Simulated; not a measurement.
## AgO2 (model structure): what the settings do to the optical spectrum

How far do the settings move the optical read-outs of AgO2 (model structure)? The structure is a model built here, which may or may not match a known phase.

Method: DFT, PBE, plane-wave PAW, default files, scalar-relativistic, independent-particle optical response without local fields.

## Step 1: Set-up

The cell holds 6 atoms: 2 Ag and 4 O. Cell: a = 2.950 Å, b = 4.536 Å, c = 32.442 Å, α = 90.0°, β = 90.0°, γ = 90.0°. All Cu replaced by Ag in a single layer of CuO2. Vacuum lies along c. The height across the vacuum is the one that the program set for its solve, not the one typed.

## Step 2: Relaxation

The structure was built or cut out here, so it is relaxed before any spectrum is computed.

This step: DFT, PBE, plane-wave PAW, default files, scalar-relativistic, relaxation.

File input.yaml:

```yaml
crystal:
  lattice:
    - [2.95043906, 0.0, 0.0]
    - [0.0, 4.53591665, 0.0]
    - [0.0, 0.0, 20.13762492]
  atoms:
    - { symbol: Ag, position: [0.0, 0.0, 0.54472051] }
    - { symbol: Ag, position: [0.5, 0.5, 0.45527949] }
    - { symbol: O, position: [0.0, 0.5, 0.52106129] }
    - { symbol: O, position: [0.0, 0.5, 0.39271334] }
    - { symbol: O, position: [0.5, 0.0, 0.47893871] }
    - { symbol: O, position: [0.5, 0.0, 0.60728666] }
  periodic: [true, true, false]
kpoints:
  mp_grid: { grid: [9, 6, 1] }
scf:
  occupations: { method: fermi_dirac, width: 0.05 }
hamiltonian:
  xc: pbe
  pseudopotentials: { kind: paw }
output:
  forces: true
  stress: true
relax:
  f_tol: 0.02
  max_steps: 50
  cell: {}
```

The run is started by

```
dft run input.yaml --threads 4 --pin off --max-ram 8192MiB --backend cpu --events-out ev --progress --plain --runs-dir out
```

Numbers of over 12 decimals in the logs are rounded to 6 here.

The program printed:

```text
[...]
cell:  # Å, volume = 459.7914 Å³
    - [3.064904, 0, 0]
    - [0, 4.624198, 0]
    - [0, 0, 32.441994]
  atoms:
    - { symbol: Ag, position: [-8.20441931896894e-19, 0, 0.339467] }
    - { symbol: Ag, position: [0.500000, 0.5, 0.281260] }
    - { symbol: O, position: [-1.285678892203671e-19, 0.5, 0.323647] }
    - { symbol: O, position: [9.270473429356474e-19, 0.5, 0.242249] }
    - { symbol: O, position: [0.500000, 0, 0.297080] }
    - { symbol: O, position: [0.500000, 0, 0.378478] }
[key lines of the parts left out:]
SCF converged after 8 iterations
Free energy (F): -17438.361461 eV
Fermi energy:    -8.042157 eV
P = ½ c Tr σ = 0.0113 N/m
```

The job ended after 39 s (4 threads of Arm Neoverse V2, shared host; peak memory 0.9 GiB; 2.4 min of CPU time).

With the open boundary the program solves in a cell lengthened to 32.4 Å along the normal; volumes below are of that cell.

The steps of the relaxation:

```csv
step,energy less that of the first step (eV),largest force component (eV/Å),volume (Å³)
1,0.0000,1.2444,434.17
2,-0.2299,0.3729,450.82
3,-0.2520,0.1115,457.47
4,-0.2550,0.0690,455.45
5,-0.2556,0.0084,456.30
6*,-0.2779,0.0078,456.30
7,-0.2766,0.0215,459.49
8,-0.2763,0.0060,459.79
9*,-0.2790,0.0061,459.79
```

Relaxation steps marked * repeat the geometry before them on a plane-wave basis chosen anew for their cell, so energy and pressure can jump there.

The run keeps the 8 symmetry operations that it works with, so distortions that break them were not tested.

```csv
cell as run,before,after,change
a (Å),2.950,3.065,+3.9 %
b (Å),4.536,4.624,+1.9 %
```

The atoms that moved most (Å, along periodic axes as changes of fractional coordinates times the final cell, across vacuum about the mean position):

```csv
atom,dx,dy,dz,length
O6,0.000,0.000,0.049,0.049
O4,0.000,0.000,-0.049,0.049
Ag1,0.000,0.000,0.044,0.044
Ag2,0.000,0.000,-0.044,0.044
O5,0.000,0.000,-0.007,0.007
O3,0.000,0.000,0.007,0.007
```

Final coordinates:

```xyz
6
Lattice="3.0649 0.0000 0.0000 0.0000 4.6242 0.0000 0.0000 0.0000 32.4420" Properties=species:S:1:pos:R:3
Ag    0.0000    0.0000   11.0130
Ag    1.5325    2.3121    9.1246
O     0.0000    2.3121   10.4998
O     0.0000    2.3121    7.8590
O     1.5325    0.0000    9.6379
O     1.5325    0.0000   12.2786
```

The relaxation ends with a largest force component of 0.0061 eV/Å.

## Step 3: Spectrum

With the density converged, the vertical transitions are summed over the zone.

This step: DFT, PBE, plane-wave PAW, default files, scalar-relativistic, independent-particle optical response without local fields.

File input.yaml:

```yaml
crystal:
  lattice:
    - [3.0649041387, 0.0, 0.0]
    - [0.0, 4.624198298, 0.0]
    - [0.0, 0.0, 19.42]
  atoms:
    - { symbol: Ag, position: [0.0, 0.0, 0.5486185201] }
    - { symbol: Ag, position: [0.5, 0.5, 0.4513814799] }
    - { symbol: O, position: [0.0, 0.5, 0.5221914414] }
    - { symbol: O, position: [0.0, 0.5, 0.3862115633] }
    - { symbol: O, position: [0.5, 0.0, 0.4778085586] }
    - { symbol: O, position: [0.5, 0.0, 0.6137884367] }
kpoints:
  mp_grid: { grid: [11, 8, 1] }
scf:
  occupations: { method: fermi_dirac, width: 0.1 }
hamiltonian:
  xc: pbe
  pseudopotentials: { kind: paw }
output:
  optics:
    e_range: [0, 15]
    de: 0.05
    sigma: 0.1
    drude_damping: 0.1
    nscf_kmesh: { grid: [16, 12, 1] }
    bands: { spectra_wanted_up_to: 15 }
```

The program printed:

```text
[...]
Crystal: 6 atoms, lattice volume = 275.234 Å³
Basis set: ecut = 420 eV, 5369 PW (Γ)
Bands: 38, of which v1, the nominal top of the filled ones, is band 31 counted from 1 (30 counted from 0)
[...]
k-points: 30 of 88
[...]
SCF 1 converged in 12 iterations: F = -17438.422718 eV  dr2 = 7.26e-12
[...]
SCF converged after 12 iterations
Free energy (F): -17438.422718 eV
[...]
Fermi energy:    -3.481965 eV
[...]
(head of the table of spectra)
# intraband_term = drude
# n_periodic_directions = 2
# eps1_interband_at_0(xx yy zz xy xz yz) = 10.809004 15.286402 10.321341 0.000000 0.000000 0.000000
# eps1_interband_at_0_completed(xx yy zz) = 10.887500 15.373345 10.404196
# k_sum = mesh_cells
# eps2_relative_error = 0.0005
# drude_weight_relative_error = 0.0037
# eps1_interband_at_0_relative_error = 0.0039
# f_sum_interband_n_eff(xx yy zz) = 23.564583 19.859252 22.593889
# f_sum_interband_n_eff_momentum_only(xx yy zz) = 19.224412 15.943386 18.981163
# fermi_ev = -3.483031
# fermi_mp_grid = 16 12 1
# fermi_mp_shift = 0 0 0
# occupation_method = fermi_dirac
# smearing_width_ev = 1e-1
# drude_damping_ev = 1e-1
# drude_plasma_energy_squared_ev2(xx yy zz xy xz yz) = 0.892452 5.992996 0.000000 0.000000 0.000000 0.000000
# drude_plasma_energy_ev(xx yy zz) = 0.944697 2.448060 0.000000
# f_sum_intraband_n_eff(xx yy zz) = 0.178145 1.196278 0.000000
# f_sum_n_eff(xx yy zz) = 23.742728 21.055529 22.593889 of n_electrons = 62.000000
```

Run time: 1.8 min. Hardware: 4 threads; peak memory 2 GiB; 6.8 min of CPU time.

This step gave:

```
strongest absorbance peak                           : 2.911 eV
peak absorbance                                     : 21.21 %
bands summed                                        : 87
spectra valid up to                                 : 22.54 eV
program's estimate of the k-sum error in Im epsilon : 0.05 %
electrons in the f-sum                              : 23.74
```

The absorbance of the free sheet has structure finer than the step of the table below, so its rows give means over 0.5 eV, whole bins alone (the curve runs from 0.3 to 15 eV). Peaks (eV: height): E ∥ x 0.75: 5.03, 2.30: 17.6, 2.90: 21.2, 7.05: 4.91, 12.10: 10.1; E ∥ y 0.65: 13.4, 2.05: 6.43, 14.50: 8.82.

The absorbance of the free sheet by photon energy; means over each step:

```csv
photon energy (eV),E ∥ x (%),E ∥ y (%)
1.0,1.95,4.81
1.5,4.69,1.52
2.0,13.2,4.72
2.5,13.8,1.26
3.0,19.0,1.23
3.5,11.2,0.633
4.0,6.32,0.787
4.5,1.89,1.09
5.0,0.836,0.330
5.5,0.555,0.899
6.0,0.844,2.10
6.5,0.906,1.66
7.0,3.99,1.85
7.5,3.45,1.65
8.0,2.68,1.66
8.5,2.16,1.68
9.0,2.54,1.95
9.5,3.97,2.67
10.0,2.97,2.94
10.5,2.89,2.97
11.0,3.88,2.88
11.5,4.69,3.42
12.0,8.24,4.44
12.5,8.52,5.62
13.0,6.49,6.86
13.5,6.79,7.34
14.0,6.37,6.81
14.5,6.43,8.40
```

## Step 4: Functional LDA

Another local or semilocal functional on the same cell shows how much of the result is the choice of functional.

This step: DFT, LDA, plane-wave PAW, default files, scalar-relativistic, independent-particle optical response without local fields.

Edit input.yaml of step 3 so:

```diff
@@ -17,3 +17,3 @@
 hamiltonian:
-  xc: pbe
+  xc: lda
   pseudopotentials: { kind: paw }
```

The program printed:

```text
[...]
Crystal: 6 atoms, lattice volume = 275.234 Å³
Basis set: ecut = 420 eV, 5369 PW (Γ)
Bands: 38, of which v1, the nominal top of the filled ones, is band 31 counted from 1 (30 counted from 0)
[...]
k-points: 30 of 88
[...]
SCF 1 converged in 13 iterations: F = -17124.274347 eV  dr2 = 1.83e-12
[...]
SCF converged after 13 iterations
Free energy (F): -17124.274347 eV
[...]
Fermi energy:    -3.798424 eV
[...]
(head of the table of spectra)
# intraband_term = drude
# n_periodic_directions = 2
[...]
# eps1_interband_at_0_completed(xx yy zz) = 11.158324 15.443386 10.661397
# k_sum = mesh_cells
# eps2_relative_error = 0.0005
# drude_weight_relative_error = 0.0037
# eps1_interband_at_0_relative_error = 0.0047
# f_sum_interband_n_eff(xx yy zz) = 23.822575 20.184769 22.873563
# f_sum_interband_n_eff_momentum_only(xx yy zz) = 19.533449 16.286484 19.311908
# fermi_ev = -3.799389
# fermi_mp_grid = 16 12 1
# fermi_mp_shift = 0 0 0
# occupation_method = fermi_dirac
# smearing_width_ev = 1e-1
# drude_damping_ev = 1e-1
[...]
# drude_plasma_energy_ev(xx yy zz) = 0.979762 2.413552 0.000000
# f_sum_intraband_n_eff(xx yy zz) = 0.191615 1.162790 0.000000
# f_sum_n_eff(xx yy zz) = 24.014190 21.347558 22.873563 of n_electrons = 62.000000
```

Run time: 1.8 min. Hardware: 4 threads; peak memory 2 GiB.

Numbers from this step:

| Item | Value |
| --- | --- |
| strongest absorbance peak | 2.891 eV |
| peak absorbance | 21.08 % |
| bands summed | 86 |
| spectra valid up to | 22.43 eV |
| electrons in the f-sum | 24.01 |

The absorbance of the free sheet, E ∥ x has structure finer than the step of the table below, so its rows give means over 0.5 eV, whole bins alone (the curve runs from 0.3 to 15 eV). Peaks (eV: height): base run 0.75: 5.03, 2.30: 17.6, 2.90: 21.2, 7.05: 4.91, 12.10: 10.1; functional LDA 0.75: 5.39, 2.25: 17.9, 2.90: 21.1, 7.05: 4.97, 9.65: 4.70, 12.00: 10.8.

The runs together, line E ∥ x. Table of absorbance of the free sheet, E ∥ x by photon energy; means over each step:

```csv
photon energy (eV),base run (%),functional LDA (%)
1.0,1.95,1.99
1.5,4.69,4.83
2.0,13.2,13.7
2.5,13.8,13.2
3.0,19.0,18.8
3.5,11.2,10.9
4.0,6.32,6.65
4.5,1.89,2.06
5.0,0.836,0.898
5.5,0.555,0.545
6.0,0.844,0.909
6.5,0.906,1.33
7.0,3.99,4.46
7.5,3.45,3.56
8.0,2.68,2.75
8.5,2.16,2.24
9.0,2.54,2.73
9.5,3.97,4.52
10.0,2.97,2.57
10.5,2.89,3.14
11.0,3.88,4.69
11.5,4.69,5.89
12.0,8.24,9.55
12.5,8.52,7.27
13.0,6.49,6.96
13.5,6.79,6.72
14.0,6.37,6.14
14.5,6.43,6.63
```

The strongest peak goes from 2.91 to 2.89 eV, at about the same cost.

## Step 5: Coarser mesh, 10×8×1

The spectrum is a sum over the zone, so the mesh is the first thing to converge.

This step: DFT, PBE, plane-wave PAW, default files, scalar-relativistic, independent-particle optical response without local fields.

Edit input.yaml of step 4 so:

```diff
@@ -17,3 +17,3 @@
 hamiltonian:
-  xc: lda
+  xc: pbe
   pseudopotentials: { kind: paw }
@@ -25,3 +25,3 @@
     drude_damping: 0.1
-    nscf_kmesh: { grid: [16, 12, 1] }
+    nscf_kmesh: { grid: [10, 8, 1] }
     bands: { spectra_wanted_up_to: 15 }
```

The program printed:

```text
[...]
Crystal: 6 atoms, lattice volume = 275.234 Å³
Basis set: ecut = 420 eV, 5369 PW (Γ)
Bands: 38, of which v1, the nominal top of the filled ones, is band 31 counted from 1 (30 counted from 0)
[...]
k-points: 30 of 88
[...]
SCF 1 converged in 12 iterations: F = -17438.422718 eV  dr2 = 7.26e-12
[...]
SCF converged after 12 iterations
Free energy (F): -17438.422718 eV
[...]
Fermi energy:    -3.481965 eV
[...]
(head of the table of spectra)
# intraband_term = drude
# n_periodic_directions = 2
[...]
# eps1_interband_at_0_completed(xx yy zz) = 10.887514 15.363601 10.405392
# k_sum = mesh_cells
# eps2_relative_error = 0.0006
# drude_weight_relative_error = 0.0030
# eps1_interband_at_0_relative_error = 0.0044
# f_sum_interband_n_eff(xx yy zz) = 23.571911 19.865155 22.598202
# f_sum_interband_n_eff_momentum_only(xx yy zz) = 19.225629 15.948356 18.983184
# fermi_ev = -3.483000
# fermi_mp_grid = 10 8 1
# fermi_mp_shift = 0 0 0
# occupation_method = fermi_dirac
# smearing_width_ev = 1e-1
# drude_damping_ev = 1e-1
[...]
# drude_plasma_energy_ev(xx yy zz) = 0.944707 2.448099 0.000000
# f_sum_intraband_n_eff(xx yy zz) = 0.178149 1.196316 0.000000
# f_sum_n_eff(xx yy zz) = 23.750060 21.061470 22.598202 of n_electrons = 62.000000
```

Run time: 58 s. Hardware: 4 threads; peak memory 1.5 GiB.

Read-outs, printed or worked out from the files:

- strongest absorbance peak: 2.911 eV
- peak absorbance: 21.21 %
- bands summed: 87
- spectra valid up to: 22.54 eV
- program's estimate of the k-sum error in Im epsilon: 0.06 %
- electrons in the f-sum: 23.75

The absorbance of the free sheet, E ∥ x has structure finer than the step of the table below, so its rows give means over 0.25 eV, whole bins alone (the curve runs from 0.3 to 15 eV). Peaks (eV: height): base run 0.750: 5.03, 2.300: 17.6, 2.900: 21.2, 7.050: 4.91, 12.100: 10.1; coarser mesh, 10×8×1 0.750: 5.03, 2.300: 17.6, 2.900: 21.2, 7.050: 4.91, 12.100: 10.1.

The runs together, line E ∥ x. Absorbance of the free sheet, E ∥ x against photon energy; means over each step:

```csv
photon energy (eV),base run (%),"coarser mesh, 10×8×1 (%)"
0.50,2.52,2.52
0.75,4.33,4.33
1.00,1.35,1.35
1.25,1.95,1.95
1.50,5.33,5.33
1.75,7.23,7.23
2.00,14.1,14.1
2.25,16.4,16.4
2.50,13.4,13.4
2.75,14.9,14.9
3.00,20.6,20.6
3.25,14.8,14.8
3.50,10.8,10.8
3.75,9.82,9.82
4.00,5.97,5.98
4.25,3.53,3.53
4.50,1.71,1.71
4.75,0.808,0.808
5.00,0.995,0.995
5.25,0.664,0.665
5.50,0.539,0.539
5.75,0.526,0.526
6.00,0.826,0.826
6.25,1.08,1.08
6.50,0.663,0.663
6.75,1.90,1.90
7.00,4.55,4.55
7.25,4.12,4.11
7.50,3.42,3.42
7.75,3.02,3.02
8.00,2.67,2.67
8.25,2.37,2.37
8.50,2.15,2.15
8.75,2.06,2.06
9.00,2.54,2.54
9.25,3.14,3.14
9.50,3.99,3.99
9.75,4.29,4.29
10.00,2.80,2.80
10.25,2.37,2.37
10.50,2.83,2.83
10.75,3.67,3.67
11.00,3.83,3.84
11.25,4.16,4.17
11.50,4.46,4.46
11.75,5.92,5.92
12.00,8.56,8.56
12.25,9.33,9.33
12.50,8.83,8.83
12.75,6.74,6.75
13.00,6.41,6.42
13.25,7.08,7.08
13.50,6.82,6.82
13.75,6.33,6.33
14.00,6.36,6.36
14.25,6.33,6.33
14.50,6.36,6.37
14.75,6.67,6.67
```

The strongest peak stays at 2.91 eV, in 54 % of the base run's time.

## Step 6: A changed input

In this try the input is made faulty on purpose, to show what that does.

Edit input.yaml of step 5 so:

```diff
@@ -16,2 +16,3 @@
   occupations: { method: fermi_dirac, width: 0.1 }
+  max_iter: 60
 hamiltonian:
@@ -21,3 +22,3 @@
   optics:
-    e_range: [0, 15]
+    e_range: [-5, 10]
     de: 0.05
@@ -25,3 +26,3 @@
     drude_damping: 0.1
-    nscf_kmesh: { grid: [10, 8, 1] }
+    nscf_kmesh: { grid: [16, 12, 1] }
     bands: { spectra_wanted_up_to: 15 }
```

The program printed:

```text
Error: invalid value for `output.optics.e_range`: [-5, 10] eV must have 0 ≤ e_min (photon energies)
```

Elapsed: 0.04 s, on 4 threads; peak memory 0.071 GiB.

The run ended with an error.

The program's message: “Error: invalid value for `output.optics.e_range`: [-5, 10] eV must have 0 ≤ e_min (photon energies)”

The change that led to it: output.optics.e_range = [-5, 10].

The base run's input doesn't have this fault.

## Step 7: Biaxial strain, x +2.0 %, y +2.0 %

How does the response follow a deformation of the cell?

Edit input.yaml of step 6 so:

```diff
@@ -2,4 +2,4 @@
   lattice:
-    - [3.0649041387, 0.0, 0.0]
-    - [0.0, 4.624198298, 0.0]
+    - [3.1262022215, 0.0, 0.0]
+    - [0.0, 4.716682264, 0.0]
     - [0.0, 0.0, 19.42]
@@ -16,3 +16,2 @@
   occupations: { method: fermi_dirac, width: 0.1 }
-  max_iter: 60
 hamiltonian:
@@ -22,3 +21,3 @@
   optics:
-    e_range: [-5, 10]
+    e_range: [0, 15]
     de: 0.05
@@ -26,3 +25,3 @@
     drude_damping: 0.1
-    nscf_kmesh: { grid: [16, 12, 1] }
+    nscf_kmesh: { grid: [16, 10, 1] }
     bands: { spectra_wanted_up_to: 15 }
```

The program printed:

```text
[...]
Crystal: 6 atoms, lattice volume = 286.354 Å³
Basis set: ecut = 420 eV, 5609 PW (Γ)
Bands: 38, of which v1, the nominal top of the filled ones, is band 31 counted from 1 (30 counted from 0)
[...]
k-points: 30 of 88
[...]
SCF 1 converged in 13 iterations: F = -17438.378107 eV  dr2 = 2.96e-13
[...]
SCF converged after 13 iterations
Free energy (F): -17438.378107 eV
[...]
Fermi energy:    -3.685195 eV
[...]
(head of the table of spectra)
# intraband_term = drude
# n_periodic_directions = 2
[...]
# eps1_interband_at_0_completed(xx yy zz) = 12.050876 17.396756 10.969863
# k_sum = mesh_cells
# eps2_relative_error = 0.0007
# drude_weight_relative_error = 0.0043
# eps1_interband_at_0_relative_error = 0.0050
# f_sum_interband_n_eff(xx yy zz) = 23.136106 19.557273 22.150463
# f_sum_interband_n_eff_momentum_only(xx yy zz) = 19.047851 15.824553 18.795716
# fermi_ev = -3.685952
# fermi_mp_grid = 16 10 1
# fermi_mp_shift = 0 0 0
# occupation_method = fermi_dirac
# smearing_width_ev = 1e-1
# drude_damping_ev = 1e-1
[...]
# drude_plasma_energy_ev(xx yy zz) = 0.950288 2.319398 0.000000
# f_sum_intraband_n_eff(xx yy zz) = 0.187542 1.117221 0.000000
# f_sum_n_eff(xx yy zz) = 23.323648 20.674494 22.150463 of n_electrons = 62.000000
```

It took 1.7 min on 4 threads; peak memory 1.8 GiB.

Numbers from this step:

| Property | Result |
| --- | --- |
| strongest absorbance peak | 2.777 eV |
| peak absorbance | 20.65 % |
| bands summed | 88 |
| spectra valid up to | 22.19 eV |
| program's estimate of the k-sum error in Im epsilon | 0.07 % |
| electrons in the f-sum | 23.32 |

The atoms keep their fractional positions in the strained cell; they aren't relaxed.

[end of part 1 of 2]

[Logs are printed without paths, hosts, clocks, repeated set-up lines and the standing remarks that a program may print on its own settings, such as how far it seeks lower states.]

[Hosts, paths, dates, database ids (printed as entryN), source tags and the programs' standing remarks are cut or masked in the printed files.]
